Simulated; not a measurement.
# V_Sn (−1) in a 72-atom cell of SnO2 (P4_2/mnm), part 2 of 3

How does the lattice of SnO2 (P4_2/mnm) respond to V_Sn at charge −1, and which states lie at the filling edge? The model is a cell of 72 host atoms with 1 Sn taken out.

Plane-wave PAW DFT, PBEsol; relaxation and single points of a defect supercell at fixed charge in a uniform background.

So far. Step 2 (Relaxation, PBEsol): After 80 cycles the residual stands at 0.0057, against 0.0016 at cycle 41 and a least value of 1.6e-4. The cap of 80 cycles in the input ended the loop.

## (3) Relaxation

Level of this step: plane-wave PAW DFT, PBEsol; relaxation of all atoms of a defect supercell at fixed charge in a uniform background; PAW set soft_1.

Random displacements of about 0.05 Å break the site symmetry at the start, so that the relaxation can reach a distorted minimum if there is one. Forces are taken at one point at (¼, ¼, ¼). The cell holds 1 electron more than the neutral one, with a uniform background that keeps it neutral on the whole. The moment is locked at 3 μB to get this spin state; other moments, where tried, are runs of their own.

Run again with a Fermi–Dirac width of 0.01 eV in place of fixed occupations.

qm1_M3.relax_smeared/input.yaml reads:

```yaml
crystal:
  lattice:
    - [9.53658641, 0.0, 0.0]
    - [0.0, 9.53787139, 0.0]
    - [0.0, 0.0, 9.63413874]
  atoms:
    - { symbol: Sn, position: [0.25, 0.25, 0.16666667] }
    - { symbol: Sn, position: [0.0, 0.0, 0.0] }
    - { symbol: O, position: [0.1531256, 0.15317046, 0.0] }
    - { symbol: O, position: [0.4031256, 0.09682954, 0.16666667] }
    - { symbol: O, position: [0.0968744, 0.40317046, 0.16666667] }
    - { symbol: O, position: [0.3468744, 0.34682954, 0.0] }
    - { symbol: Sn, position: [0.25, 0.25, 0.5] }
    - { symbol: Sn, position: [0.0, 0.0, 0.33333333] }
    - { symbol: O, position: [0.1531256, 0.15317046, 0.33333333] }
    - { symbol: O, position: [0.4031256, 0.09682954, 0.5] }
    - { symbol: O, position: [0.0968744, 0.40317046, 0.5] }
    - { symbol: O, position: [0.3468744, 0.34682954, 0.33333333] }
    - { symbol: Sn, position: [0.25, 0.25, 0.83333333] }
    - { symbol: Sn, position: [0.0, 0.0, 0.66666667] }
    - { symbol: O, position: [0.1531256, 0.15317046, 0.66666667] }
    - { symbol: O, position: [0.4031256, 0.09682954, 0.83333333] }
    - { symbol: O, position: [0.0968744, 0.40317046, 0.83333333] }
    - { symbol: O, position: [0.3468744, 0.34682954, 0.66666667] }
    - { symbol: Sn, position: [0.25, 0.75, 0.16666667] }
    - { symbol: Sn, position: [0.0, 0.5, 0.0] }
    - { symbol: O, position: [0.1531256, 0.65317046, 0.0] }
    - { symbol: O, position: [0.4031256, 0.59682954, 0.16666667] }
    - { symbol: O, position: [0.0968744, 0.90317046, 0.16666667] }
    - { symbol: O, position: [0.3468744, 0.84682954, 0.0] }
    - { symbol: Sn, position: [0.25, 0.75, 0.5] }
    - { symbol: Sn, position: [0.0, 0.5, 0.33333333] }
    - { symbol: O, position: [0.1531256, 0.65317046, 0.33333333] }
    - { symbol: O, position: [0.4031256, 0.59682954, 0.5] }
    - { symbol: O, position: [0.0968744, 0.90317046, 0.5] }
    - { symbol: O, position: [0.3468744, 0.84682954, 0.33333333] }
    - { symbol: Sn, position: [0.25, 0.75, 0.83333333] }
    - { symbol: Sn, position: [0.0, 0.5, 0.66666667] }
    - { symbol: O, position: [0.1531256, 0.65317046, 0.66666667] }
    - { symbol: O, position: [0.4031256, 0.59682954, 0.83333333] }
    - { symbol: O, position: [0.0968744, 0.90317046, 0.83333333] }
    - { symbol: O, position: [0.3468744, 0.84682954, 0.66666667] }
    - { symbol: Sn, position: [0.75, 0.25, 0.16666667] }
    - { symbol: Sn, position: [0.5, 0.0, 0.0] }
    - { symbol: O, position: [0.6531256, 0.15317046, 0.0] }
    - { symbol: O, position: [0.9031256, 0.09682954, 0.16666667] }
    - { symbol: O, position: [0.5968744, 0.40317046, 0.16666667] }
    - { symbol: O, position: [0.8468744, 0.34682954, 0.0] }
    - { symbol: Sn, position: [0.75, 0.25, 0.5] }
    - { symbol: Sn, position: [0.5, 0.0, 0.33333333] }
    - { symbol: O, position: [0.6531256, 0.15317046, 0.33333333] }
    - { symbol: O, position: [0.9031256, 0.09682954, 0.5] }
    - { symbol: O, position: [0.5968744, 0.40317046, 0.5] }
    - { symbol: O, position: [0.8468744, 0.34682954, 0.33333333] }
    - { symbol: Sn, position: [0.75, 0.25, 0.83333333] }
    - { symbol: Sn, position: [0.5, 0.0, 0.66666667] }
    - { symbol: O, position: [0.6531256, 0.15317046, 0.66666667] }
    - { symbol: O, position: [0.9031256, 0.09682954, 0.83333333] }
    - { symbol: O, position: [0.5968744, 0.40317046, 0.83333333] }
    - { symbol: O, position: [0.8468744, 0.34682954, 0.66666667] }
    - { symbol: Sn, position: [0.75, 0.75, 0.16666667] }
    - { symbol: Sn, position: [0.5, 0.5, 0.0] }
    - { symbol: O, position: [0.6531256, 0.65317046, 0.0] }
    - { symbol: O, position: [0.9031256, 0.59682954, 0.16666667] }
    - { symbol: O, position: [0.5968744, 0.90317046, 0.16666667] }
    - { symbol: O, position: [0.8468744, 0.84682954, 0.0] }
    - { symbol: Sn, position: [0.75, 0.75, 0.5] }
    - { symbol: Sn, position: [0.5, 0.5, 0.33333333] }
    - { symbol: O, position: [0.6531256, 0.65317046, 0.33333333] }
    - { symbol: O, position: [0.9031256, 0.59682954, 0.5] }
    - { symbol: O, position: [0.5968744, 0.90317046, 0.5] }
    - { symbol: O, position: [0.8468744, 0.84682954, 0.33333333] }
    - { symbol: Sn, position: [0.75, 0.75, 0.83333333] }
    - { symbol: O, position: [0.6531256, 0.65317046, 0.66666667] }
    - { symbol: O, position: [0.9031256, 0.59682954, 0.83333333] }
    - { symbol: O, position: [0.5968744, 0.90317046, 0.83333333] }
    - { symbol: O, position: [0.8468744, 0.84682954, 0.66666667] }
  host:
    repeats: [2, 2, 3]
    atoms:
      - { symbol: Sn, position: [0.5, 0.5, 0.5] }
      - { symbol: Sn, position: [0.0, 0.0, 0.0] }
      - { symbol: O, position: [0.3062512, 0.30634092, 0.0] }
      - { symbol: O, position: [0.8062512, 0.19365908, 0.5] }
      - { symbol: O, position: [0.1937488, 0.80634092, 0.5] }
      - { symbol: O, position: [0.6937488, 0.69365908, 0.0] }
total_charge: -1
basis:
  ecutwfc: 420
  xc_grid: 2
hamiltonian:
  xc: pbesol
  pseudopotentials: { kind: paw, paw: { folder: soft_1 }, xc_functional: pbe }
kpoints:
  mp_grid: { grid: [1, 1, 1], shift: [0.25, 0.25, 0.25] }
magnetization:
  spin_polarized: true
  initial_magnetization: 3
  spin_locking: { lock_magnetization: hard }
scf:
  occupations: { method: fermi_dirac, width: 0.01 }
  max_iter: 80
output:
  forces: true
  charged_corrections:
    epsilon: [4.6, 4.6, 4.91]
    static_epsilon: [13.48, 13.48, 10.41]
    defect_position: [0.5, 0.5, 0.666667]
relax:
  f_tol: 0.02
  max_steps: 80
  random_displacement: { amplitude: 0.05, seed: 5454 }
checkpoint:
  write: "../qm1_M3.relax_smeared.run"
  compress: false
  write_wavefunctions: true
  write_every: 100000
```

Started as:

```sh
$ dft run input.yaml --threads 4 --pin off --max-ram 15073MiB --backend cpu --events-out ev --progress --plain --runs-dir out
```

Numbers of over 12 decimals in the logs are rounded to 6 here.

What it wrote:

```text
[...]
Crystal: 71 atoms, lattice volume = 876.309 Å³
Basis set: ecut = 420 eV, 17113 PW (Γ), exchange–correlation on 128×128×144 points (8 copies of the dense FFT grid, shifted against one another)
Bands: 378, of which v1, the nominal top of the filled ones, is band 306 counted from 1 (305 counted from 0)
Symmetry: 1 space group operations
k-points: 1
[...]
Starting moments: Σ|m| = 3 μB on 71 of 71 sites
[...]
SCF iter   1: F=—  HF=-163752.162459 eV  |F-HF|=—  |Δ(HF+E_count)|=         —  Δρ=4.33e-2 (↑3.23e-2 ↓4.33e-2)  dr2=3.80e1  dr2_m=1.73e0  M=3.000 μB ∫|m|=3.175 μB  β_m=0.30  ethr=3.10e-3  ⟨swp⟩=5.0  Hψ=2738  notcnv=0  defer=98
[...]
SCF iter  26: F=-163746.041264 eV  HF=-163746.041265 eV  |F-HF|=6.90e-7  |Δ(HF+E_count)|=   3.74e-7  Δρ=8.62e-6 (↑3.26e-6 ↓8.62e-6)  dr2=9.66e-7  dr2_m=1.49e-7  M=3.000 μB ∫|m|=3.241 μB  ethr=7.30e-10  ⟨swp⟩=1.0  Hψ=1411  notcnv=0
SCF 1 converged in 26 iterations: F = -163746.041264 eV  dr2 = 9.66e-7
[...]
relax step   1: F+E_penalty+E_count = -163746.04126423 eV  Δ(F+E_penalty+E_count) = +0.000e0 eV  max|allowed force component| = 1.541e0 eV/Å  Δτ_max = 0.0000 Å  (26 SCF iters, dr2 threshold 1.00e-5 eV, accepted)
[... the SCF cycles and remarks between the steps are left out from here to the last step ...]
relax step   2: F+E_penalty+E_count = -163747.43606116 eV  Δ(F+E_penalty+E_count) = -1.395e0 eV  max|allowed force component| = 7.767e-1 eV/Å  Δτ_max = 0.1323 Å  (19 SCF iters, dr2 threshold 1.00e-4 eV, accepted)
relax step   3: F+E_penalty+E_count = -163747.63848114 eV  Δ(F+E_penalty+E_count) = -2.024e-1 eV  max|allowed force component| = 2.409e-1 eV/Å  Δτ_max = 0.2000 Å  (15 SCF iters, dr2 threshold 3.77e-5 eV, accepted)
relax step   4: F+E_penalty+E_count = -163747.56784650 eV  Δ(F+E_penalty+E_count) = +7.063e-2 eV  max|allowed force component| = 3.762e-1 eV/Å  Δτ_max = 0.2000 Å  (21 SCF iters, dr2 threshold 5.58e-6 eV, rejected (line search))
relax step   5: F+E_penalty+E_count = -163747.67939828 eV  Δ(F+E_penalty+E_count) = -4.092e-2 eV  max|allowed force component| = 8.157e-2 eV/Å  Δτ_max = 0.1000 Å  (22 SCF iters, accepted)
relax step   6: F+E_penalty+E_count = -163747.67762531 eV  Δ(F+E_penalty+E_count) = +1.773e-3 eV  max|allowed force component| = 1.076e-1 eV/Å  Δτ_max = 0.0582 Å  (16 SCF iters, dr2 threshold 6.40e-7 eV, rejected (line search))
relax step   7: F+E_penalty+E_count = -163747.68233698 eV  Δ(F+E_penalty+E_count) = -2.939e-3 eV  max|allowed force component| = 3.384e-2 eV/Å  Δτ_max = 0.0291 Å  (18 SCF iters, accepted)
relax step   8: F+E_penalty+E_count = -163747.68305258 eV  Δ(F+E_penalty+E_count) = -7.156e-4 eV  max|allowed force component| = 2.028e-2 eV/Å  Δτ_max = 0.0094 Å  (15 SCF iters, accepted)
relax step   9: F+E_penalty+E_count = -163747.68273393 eV  Δ(F+E_penalty+E_count) = +3.186e-4 eV  max|allowed force component| = 2.102e-2 eV/Å  Δτ_max = 0.0079 Å  (15 SCF iters, rejected (line search))
SCF iter   1: F=—  HF=-163747.682010 eV  |F-HF|=—  |Δ(HF+E_count)|=         —  Δρ=4.20e-4 (↑2.44e-4 ↓4.20e-4)  dr2=2.14e-3  dr2_m=3.09e-4  M=3.000 μB ∫|m|=3.279 μB  β_m=0.30  ethr=5.54e-6  ⟨swp⟩=5.0  Hψ=1592  notcnv=0  defer=134
[...]
SCF iter  13: F=-163747.683220 eV  HF=-163747.683220 eV  |F-HF|=5.03e-9  |Δ(HF+E_count)|=   2.53e-8  Δρ=1.35e-6 (↑6.29e-7 ↓1.35e-6)  dr2=2.62e-8  dr2_m=3.51e-9  M=3.000 μB ∫|m|=3.279 μB  ethr=1.64e-11  ⟨swp⟩=2.0  Hψ=2063  notcnv=0
SCF 10 converged in 13 iterations: F = -163747.683220 eV  dr2 = 2.62e-8
relax step  10: F+E_penalty+E_count = -163747.68322034 eV  Δ(F+E_penalty+E_count) = -1.678e-4 eV  max|allowed force component| = 1.156e-2 eV/Å  Δτ_max = 0.0038 Å  (13 SCF iters, accepted)
NSCF: frozen V_eff on 1 k-points
the band table was solved once a step of the walk had ended and its energy, with any forces and stress, was formed, with the checks that follow a solve (3070 applications of the Hamiltonian). They found nothing against the state; [...]
SCF converged after 13 iterations
Stability checked in part: among states of this total moment the steps that led to this state did not find it unstable. No probe was made; neither looks for a lower state of another moment (fixed_total_moment; see scf.lower_state_search)
Magnetization: 3.0000 μB (307.0000 up, 304.0000 down)
Absolute magnetization: 3.2841 μB (∫|ρ↑−ρ↓|, with the PAW one-centre terms)
[...]
Per-site moments (μB) at R_I (Å): [(-0.000778361, 0.848042), (-0.000142098, 0.851947), (0.00358414, 0.853242), [... 68 left out ...]
Free energy (F): -163747.683220 eV
[...]
Internal energy: -163747.682459 eV  (E = F + TS)
E sigma→0 (E₀):  -163747.682840 eV
Entropy (-TS):   -0.000761 eV (-0.011 meV/atom)
Fermi energy:    8.577763 (↑ 9.589066, ↓ 8.577763) eV
[...]
--- Forces (eV/Å), atoms counted from 1 ---
  atom   1  Sn     0.00074498     0.00129487     0.00037774
  atom   2  Sn    -0.00297719     0.00213276     0.00072932
  [... 15 atoms left out ...]
  atom  18  O     -0.00011189     0.00130905     0.00204460
  [... 9 atoms left out ...]
  atom  28  O     -0.00188159    -0.00020004    -0.00243308
  [... 5 atoms left out ...]
  atom  34  O     -0.00171795    -0.00011859    -0.00124995
  [... 1 atom left out ...]
  atom  36  O      0.00166402    -0.00044521     0.00100370
  [... 10 atoms left out ...]
  atom  47  O     -0.00138584     0.00098594    -0.00111601
  [... 3 atoms left out ...]
  atom  51  O      0.00091028     0.00148655     0.00167324
  [... 1 atom left out ...]
  atom  53  O      0.00378995     0.00629224     0.00185473
  [... 2 atoms left out ...]
  atom  56  Sn     0.00626130    -0.01155521    -0.00580413
  [... 5 atoms left out ...]
  atom  62  Sn    -0.00044382    -0.00031463    -0.00001559
  [... 5 atoms left out ...]
  atom  68  O      0.00281547     0.00324965     0.00145425
  [... 3 atoms left out ...]
  max |Σ_I F_I| component: 2.90e-5 eV/Å
--- Charged-cell corrections in eV (Makov–Payne, q = -1.000 e, ε = [13.480, 13.480, 10.410]) ---
  F (periodic)     = -163747.683220  (uncorrected; the corrections below are reported, never added to it)
  E_corr1          = +0.171457  (monopole, q²α_M/2ε̄L, of the cell on which ε is isotropic)
  F Makov-Payne    = -163747.511763  (F + E_corr1; no measured alignment; for a localised charge, not one spread in a band: unchecked)
  no potential alignment in this run, which stands beside a crystal: run the host's input off dft write-host-input, and read the two finished runs by dft place-levels (neither reads a slab, a wire or a sheet, whose cell leaves a vacuum)
--- Band table (eV) ---
[...]
--- Relaxed structure (10 steps of the walk, 7 accepted, 0 SCFs on fresh bases) ---
  F+E_penalty+E_count = -163747.68322034 eV   max|allowed force component| = 1.156e-2 eV/Å
  atoms:
    - { symbol: Sn, position: [0.248213, 0.248720, 0.166532] }
    - { symbol: Sn, position: [-0.000460, -0.000139, -0.000685] }
    [... 15 atoms left out ...]
    - { symbol: O, position: [0.348423, 0.348847, 0.666692] }
    [... 9 atoms left out ...]
    - { symbol: O, position: [0.391763, 0.594023, 0.489140] }
    [... 5 atoms left out ...]
    - { symbol: O, position: [0.390915, 0.593501, 0.843250] }
    [... 1 atom left out ...]
    - { symbol: O, position: [0.345603, 0.850230, 0.666417] }
    [... 10 atoms left out ...]
    - { symbol: O, position: [0.593469, 0.391892, 0.488943] }
    [... 3 atoms left out ...]
    - { symbol: O, position: [0.657957, 0.148551, 0.666164] }
    [... 1 atom left out ...]
    - { symbol: O, position: [0.592307, 0.390220, 0.843694] }
    [... 2 atoms left out ...]
    - { symbol: Sn, position: [0.499405, 0.500223, -0.003999] }
    [... 5 atoms left out ...]
    - { symbol: Sn, position: [0.499695, 0.500162, 0.335608] }
    [... 5 atoms left out ...]
    - { symbol: O, position: [0.652793, 0.653136, 0.665875] }
    [... 3 atoms left out ...]
```

Run time: 8.4 min. Hardware: 4 threads of Arm Neoverse V2, shared host; peak memory 3.6 GiB; 33 min of CPU time.

The steps of the relaxation:

```
step  energy less that of the first step (eV)  largest force component (eV/Å)
   1                                   0.0000                          1.5413
   2                                  -1.3948                          0.7767
   3                                  -1.5972                          0.2409
   4                                  -1.5266                          0.3762
   5                                  -1.6381                          0.0816
   6                                  -1.6364                          0.1076
   7                                  -1.6411                          0.0338
   8                                  -1.6418                          0.0203
   9                                  -1.6415                          0.0210
  10                                  -1.6420                          0.0116
```

Relaxation steps 4, 6, 9 were tried and not accepted.

The atoms that moved most (Å, from the sites as typed, ahead of the random displacement, the mean shift of all atoms taken out):

```
atom      dx      dy      dz  length
 O53  -0.040  -0.124   0.103   0.166
 O34  -0.112  -0.032   0.099   0.153
 O47  -0.029  -0.108  -0.103   0.152
 O28  -0.104  -0.027  -0.101   0.148
 O51   0.050  -0.044  -0.002   0.067
 O33  -0.043   0.049  -0.001   0.065
 O21  -0.034   0.034   0.013   0.050
 O39   0.034  -0.034   0.013   0.050
```

The largest force component ends at 0.0116 eV/Å, within the tolerance of 0.02 eV/Å. The energy fell by 1.64 eV, counted from the randomly displaced start.

Neighbours of the ideal centre at the end:

```
atom  distance (Å)
 O18         2.042
 O68         2.063
 O34         2.184
 O53         2.186
 O47         2.188
 O28         2.190
Sn56         3.173
Sn62         3.189
```

[end of part 2 of 3]

[Logs are printed without paths, hosts, clocks, repeated set-up lines and the standing remarks that a program may print on its own settings, such as how far it seeks lower states.]

[Hosts, paths, dates, database ids (printed as entryN), source tags and the programs' standing remarks are cut or masked in the printed files.]

[A defect's name tells the site on which it was built; relaxed atoms can leave that site.]

[For some hosts the program warned that the k-mesh of the response run may be too coarse for force constants and the static dielectric constant; such warnings are not shown here.]
